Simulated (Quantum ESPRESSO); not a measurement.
**Collinear magnetic orders of NiS with Quantum ESPRESSO**

A self-consistent run ends on one state, which hangs on the start. Several orders of NiS are started in Quantum ESPRESSO and their energies compared.

Method: PBE with U = 6 eV on Ni d (ortho-atomic projectors); plane waves with GBRV 1.5 PBE potentials, no spin-orbit coupling, in Quantum ESPRESSO 7.5.

This is a report of a sequence of runs, with most program output left out.

## 1. The structure

It takes space group P6_3/mmc (No. 194, hexagonal). Conventional cell: a = 3.430 Å, b = 3.430 Å, c = 5.340 Å, α = 90.00°, β = 90.00°, γ = 120.00°. Nearest to Ni lie 6 S at 2.39 Å and 2 Ni at 2.67 Å. S has 6 Ni at 2.39 Å nearest. Farther neighbours and most contacts between anions are not listed.

The cell comes from the Crystallography Open Database.

## 2. Run 1, typed as ferro ++

The signs are those of the starting moments on the seeded atoms, the atoms that are given a moment.

Input file pw.in:

```
&CONTROL
  calculation = 'scf'
  prefix = 'pwscf'
  outdir = './tmp'
  pseudo_dir = './pseudo'
  disk_io = 'nowf'
/
&SYSTEM
  ibrav = 0
  celldm(1) = 8
  nat = 4
  ntyp = 2
  ecutwfc = 40
  ecutrho = 280
  nbnd = 35
  occupations = 'smearing'
  smearing = 'fd'
  degauss = 0.00367493
  nspin = 2
  starting_magnetization(1) = 0.1111
  starting_magnetization(2) = 0
/
&ELECTRONS
  conv_thr = 8d-09
  electron_maxstep = 150
  mixing_beta = 0.3
/
ATOMIC_SPECIES
Ni     58.6934 ni_pbe_v1.4.uspp.F.UPF
S      32.0600 s_pbe_v1.4.uspp.F.UPF
CELL_PARAMETERS alat
   0.8102200759333    0.0000000000000    0.0000000000000
  -0.4051100379666    0.7016711684190    0.0000000000000
   0.0000000000000    0.0000000000000    1.2613921881877
ATOMIC_POSITIONS crystal
Ni      0.0000000000    0.0000000000    0.0000000000
Ni      0.0000000000    0.0000000000    0.5000000000
S       0.3333333333    0.6666666667    0.2500000000
S       0.6666666667    0.3333333333    0.7500000000
K_POINTS automatic
8 8 4 0 0 0
HUBBARD {ortho-atomic}
U Ni-3d 6.0000
```

Launch:

```bash
OMP_NUM_THREADS=1 mpirun -n 4 pw.x -nk 4 -in pw.in > pw.out
```

Elapsed: 63 s, on 4 MPI ranks of Arm Neoverse V2, shared host; peak memory 0.45 GiB.

The spin moment in the atom's sphere vanishes on all atoms.

This step gave:

| Quantity | Value |
| --- | --- |
| smearing term TS | 0.02058 eV |
| magnetization | 0 μB |
| absolute magnetization | 0 μB |
| final state | non-magnetic |

## 3. Run 2 (antiferro q=(0,0,1/2) +−+−)

The cell is doubled to 8 atoms to hold this order. The wavevector q is in fractions of the reciprocal vectors of the crystal's primitive cell, as the cells of these inputs are built from it; moments change sign between cells as cos(2π q·R).

Input file pw.in:

```
&CONTROL
  calculation = 'scf'
  prefix = 'pwscf'
  outdir = './tmp'
  pseudo_dir = './pseudo'
  disk_io = 'nowf'
/
&SYSTEM
  ibrav = 0
  celldm(1) = 8
  nat = 8
  ntyp = 3
  ecutwfc = 40
  ecutrho = 280
  nbnd = 61
  occupations = 'smearing'
  smearing = 'fd'
  degauss = 0.00367493
  nspin = 2
  starting_magnetization(1) = 0.1111
  starting_magnetization(2) = -0.1111
  starting_magnetization(3) = 0
/
&ELECTRONS
  conv_thr = 1.6d-08
  electron_maxstep = 150
  mixing_beta = 0.3
/
ATOMIC_SPECIES
Ni1    58.6934 ni_pbe_v1.4.uspp.F.UPF
Ni2    58.6934 ni_pbe_v1.4.uspp.F.UPF
S      32.0600 s_pbe_v1.4.uspp.F.UPF
CELL_PARAMETERS alat
   0.8102200759333    0.0000000000000    0.0000000000000
  -0.4051100379666    0.7016711684190    0.0000000000000
   0.0000000000000    0.0000000000000    2.5227843763754
ATOMIC_POSITIONS crystal
Ni1     0.0000000000    0.0000000000    0.0000000000
Ni2     0.0000000000    0.0000000000    0.5000000000
Ni1     0.0000000000    0.0000000000    0.2500000000
Ni2     0.0000000000    0.0000000000    0.7500000000
S       0.3333333333    0.6666666667    0.1250000000
S       0.3333333333    0.6666666667    0.6250000000
S       0.6666666667    0.3333333333    0.3750000000
S       0.6666666667    0.3333333333    0.8750000000
K_POINTS automatic
8 8 2 0 0 0
HUBBARD {ortho-atomic}
U Ni1-3d 6.0000
U Ni2-3d 6.0000
```

Elapsed: 96 s, on 4 MPI ranks; peak memory 0.74 GiB.

Spin moment in the atom's sphere by atom:

```
atom  spin moment in the atom's sphere (μB)
 Ni1                                   1.45
 Ni2                                  -1.45
 Ni3                                   1.45
 Ni4                                  -1.45
  S5                                   0.22
  S6                                  -0.22
  S7                                   0.00
  S8                                   0.00
```

Numbers from this step:

```yaml
smearing_term_ts: 4.05e-5 eV
magnetization: 0 μB
absolute_magnetization: 6.804 μB
final_state: antiferromagnetic
```

## 4. Start 3: antiferro +−

Input file pw.in:

```
&CONTROL
  calculation = 'scf'
  prefix = 'pwscf'
  outdir = './tmp'
  pseudo_dir = './pseudo'
  disk_io = 'nowf'
/
&SYSTEM
  ibrav = 0
  celldm(1) = 8
  nat = 4
  ntyp = 3
  ecutwfc = 40
  ecutrho = 280
  nbnd = 33
  occupations = 'smearing'
  smearing = 'fd'
  degauss = 0.00367493
  nspin = 2
  starting_magnetization(1) = 0.1111
  starting_magnetization(2) = -0.1111
  starting_magnetization(3) = 0
/
&ELECTRONS
  conv_thr = 8d-09
  electron_maxstep = 150
  mixing_beta = 0.3
/
ATOMIC_SPECIES
Ni1    58.6934 ni_pbe_v1.4.uspp.F.UPF
Ni2    58.6934 ni_pbe_v1.4.uspp.F.UPF
S      32.0600 s_pbe_v1.4.uspp.F.UPF
CELL_PARAMETERS alat
   0.8102200759333    0.0000000000000    0.0000000000000
  -0.4051100379666    0.7016711684190    0.0000000000000
   0.0000000000000    0.0000000000000    1.2613921881877
ATOMIC_POSITIONS crystal
Ni1     0.0000000000    0.0000000000    0.0000000000
Ni2     0.0000000000    0.0000000000    0.5000000000
S       0.3333333333    0.6666666667    0.2500000000
S       0.6666666667    0.3333333333    0.7500000000
K_POINTS automatic
8 8 4 0 0 0
HUBBARD {ortho-atomic}
U Ni1-3d 6.0000
U Ni2-3d 6.0000
```

Run time: 39 s. Hardware: 4 MPI ranks; peak memory 0.47 GiB.

Spin moment in the atom's sphere by atom:

```
atom  spin moment in the atom's sphere (μB)
 Ni1                                   1.39
 Ni2                                  -1.39
  S3                                   0.00
  S4                                   0.00
```

This step gave:

* smearing term TS: 3.31e-7 eV
* magnetization: 0 μB
* absolute magnetization: 3.145 μB
* final state: antiferromagnetic

## 5. Start 4: antiferro q=(0,1/2,0) +−+−

The cell is doubled to 8 atoms to hold this order.

Input file pw.in:

```
&CONTROL
  calculation = 'scf'
  prefix = 'pwscf'
  outdir = './tmp'
  pseudo_dir = './pseudo'
  disk_io = 'nowf'
/
&SYSTEM
  ibrav = 0
  celldm(1) = 8
  nat = 8
  ntyp = 3
  ecutwfc = 40
  ecutrho = 280
  nbnd = 61
  occupations = 'smearing'
  smearing = 'fd'
  degauss = 0.00367493
  nspin = 2
  starting_magnetization(1) = 0.1111
  starting_magnetization(2) = -0.1111
  starting_magnetization(3) = 0
/
&ELECTRONS
  conv_thr = 1.6d-08
  electron_maxstep = 150
  mixing_beta = 0.3
/
ATOMIC_SPECIES
Ni1    58.6934 ni_pbe_v1.4.uspp.F.UPF
Ni2    58.6934 ni_pbe_v1.4.uspp.F.UPF
S      32.0600 s_pbe_v1.4.uspp.F.UPF
CELL_PARAMETERS alat
   0.8102200759333    0.0000000000000    0.0000000000000
  -0.8102200759333    1.4033423368379    0.0000000000000
   0.0000000000000    0.0000000000000    1.2613921881877
ATOMIC_POSITIONS crystal
Ni1     0.0000000000    0.0000000000    0.0000000000
Ni2     0.0000000000    0.5000000000    0.0000000000
Ni1     0.0000000000    0.0000000000    0.5000000000
Ni2     0.0000000000    0.5000000000    0.5000000000
S       0.3333333333    0.3333333334    0.2500000000
S       0.3333333333    0.8333333333    0.2500000000
S       0.6666666667    0.1666666666    0.7500000000
S       0.6666666667    0.6666666666    0.7500000000
K_POINTS automatic
8 4 4 0 0 0
HUBBARD {ortho-atomic}
U Ni1-3d 6.0000
U Ni2-3d 6.0000
```

Wall time 3.6 min (4 MPI ranks); peak memory 0.88 GiB.

This step gave:

```
smearing term TS       : 0.001267 eV
magnetization          : 0 μB
absolute magnetization : 6.486 μB
final state            : antiferromagnetic
largest moment         : 1.428 μB
```

## 6. Run 5, typed as antiferro q=(0,1/2,0) +−−+

The cell is doubled to 8 atoms to hold this order.

Edit pw.in of step 5 so:

```diff
@@ -39,4 +39,4 @@
 Ni2     0.0000000000    0.5000000000    0.0000000000
-Ni1     0.0000000000    0.0000000000    0.5000000000
-Ni2     0.0000000000    0.5000000000    0.5000000000
+Ni2     0.0000000000    0.0000000000    0.5000000000
+Ni1     0.0000000000    0.5000000000    0.5000000000
 S       0.3333333333    0.3333333334    0.2500000000
```

Wall time 3.7 min (4 MPI ranks); peak memory 0.89 GiB; 15 min of CPU time.

Numbers from this step:

```yaml
smearing_term_ts: 6.22e-6 eV
magnetization: 0 μB
absolute_magnetization: 6.508 μB
final_state: antiferromagnetic
largest_moment: 1.470 μB
```

## 7. Run 6, typed as no spin polarisation

Input file pw.in:

```
&CONTROL
  calculation = 'scf'
  prefix = 'pwscf'
  outdir = './tmp'
  pseudo_dir = './pseudo'
  disk_io = 'nowf'
/
&SYSTEM
  ibrav = 0
  celldm(1) = 8
  nat = 4
  ntyp = 2
  ecutwfc = 40
  ecutrho = 280
  nbnd = 33
  occupations = 'smearing'
  smearing = 'fd'
  degauss = 0.00367493
/
&ELECTRONS
  conv_thr = 8d-09
  electron_maxstep = 150
  mixing_beta = 0.3
/
ATOMIC_SPECIES
Ni     58.6934 ni_pbe_v1.4.uspp.F.UPF
S      32.0600 s_pbe_v1.4.uspp.F.UPF
CELL_PARAMETERS alat
   0.8102200759333    0.0000000000000    0.0000000000000
  -0.4051100379666    0.7016711684190    0.0000000000000
   0.0000000000000    0.0000000000000    1.2613921881877
ATOMIC_POSITIONS crystal
Ni      0.0000000000    0.0000000000    0.0000000000
Ni      0.0000000000    0.0000000000    0.5000000000
S       0.3333333333    0.6666666667    0.2500000000
S       0.6666666667    0.3333333333    0.7500000000
K_POINTS automatic
8 8 4 0 0 0
HUBBARD {ortho-atomic}
U Ni-3d 6.0000
```

The job ended after 14 s (4 MPI ranks; peak memory 0.39 GiB; 55 s of CPU time).

Read from the output:

```
smearing term TS : 0.02058 eV
final state      : non-magnetic (no spin polarisation)
```

## 8. Energies of the orders

An order is kept where moments of 0.15 μB or more survive with the typed signs; meshes match where a doubled cell samples the same k points as the first cell.

Orders:

```
                     start        final state  typed order kept  energy over the lowest (meV a seeded atom)  largest site moment (μB)  net moment (μB a cell of the first run)  mesh matched  CPU time (s)
                  ferro ++       non-magnetic                no                                       767.4                         0                                        0           yes         250.7
antiferro q=(0,0,1/2) +-+-  antiferromagnetic               yes                                        94.7                     1.449                                        0           yes         385.1
              antiferro +-  antiferromagnetic               yes                                           0                     1.386                                        0           yes         156.1
antiferro q=(0,1/2,0) +-+-  antiferromagnetic               yes                                       120.3                     1.428                                        0           yes         858.6
antiferro q=(0,1/2,0) +--+  antiferromagnetic               yes                                       110.1                      1.47                                        0           yes         882.3
      no spin polarisation       non-magnetic                 -                                       767.4                         0                                        0           yes         55.43
```

## 9. Occupations of the corrected shells in the lowest state

Occupations of the Hubbard shells:

```
block  type  shell  spin  electrons             occupation numbers
    1   Ni1     3d    up      4.923  0.982 0.984 0.984 0.987 0.987
    1   Ni1     3d  down      3.533  0.298 0.298 0.972 0.982 0.982
    2   Ni2     3d    up      3.533  0.299 0.299 0.972 0.982 0.982
    2   Ni2     3d  down      4.923  0.982 0.984 0.984 0.987 0.987
```

## 10. What came out

```yaml
lowest_state_found: antiferromagnetic (from antiferro +-)
largest_site_moment: 1.39 μB
next_state_with_moments: antiferromagnetic, 94.7 meV a seeded atom higher
state_without_moments_under_the_same_u: 767 meV a seeded atom higher
```

Under a U the spinless run pays the Hubbard penalty of a partly filled shell, so its energy overstates what forming the moments gains. 1 start lost its moments. Only these 6 starts were compared; other wavevectors, canted and longer-period orders were not. In another run degenerate orbitals of a corrected shell are partly filled, so under the U its energy may be too high.

[Logs and program files are shortened in this print: banners, set-up blocks, solver, clock and traceback lines can be left out without a mark of their own.]

[Logs are printed without paths, hosts, clocks, repeated set-up lines and the standing remarks that a program may print on its own settings, such as how far it seeks lower states.]

[Hosts, paths, dates, database ids (printed as entryN), source tags and the programs' standing remarks are cut or masked in the printed files.]

[Where a cell is said to come from a database of computed structures, the database is the Materials Project.]
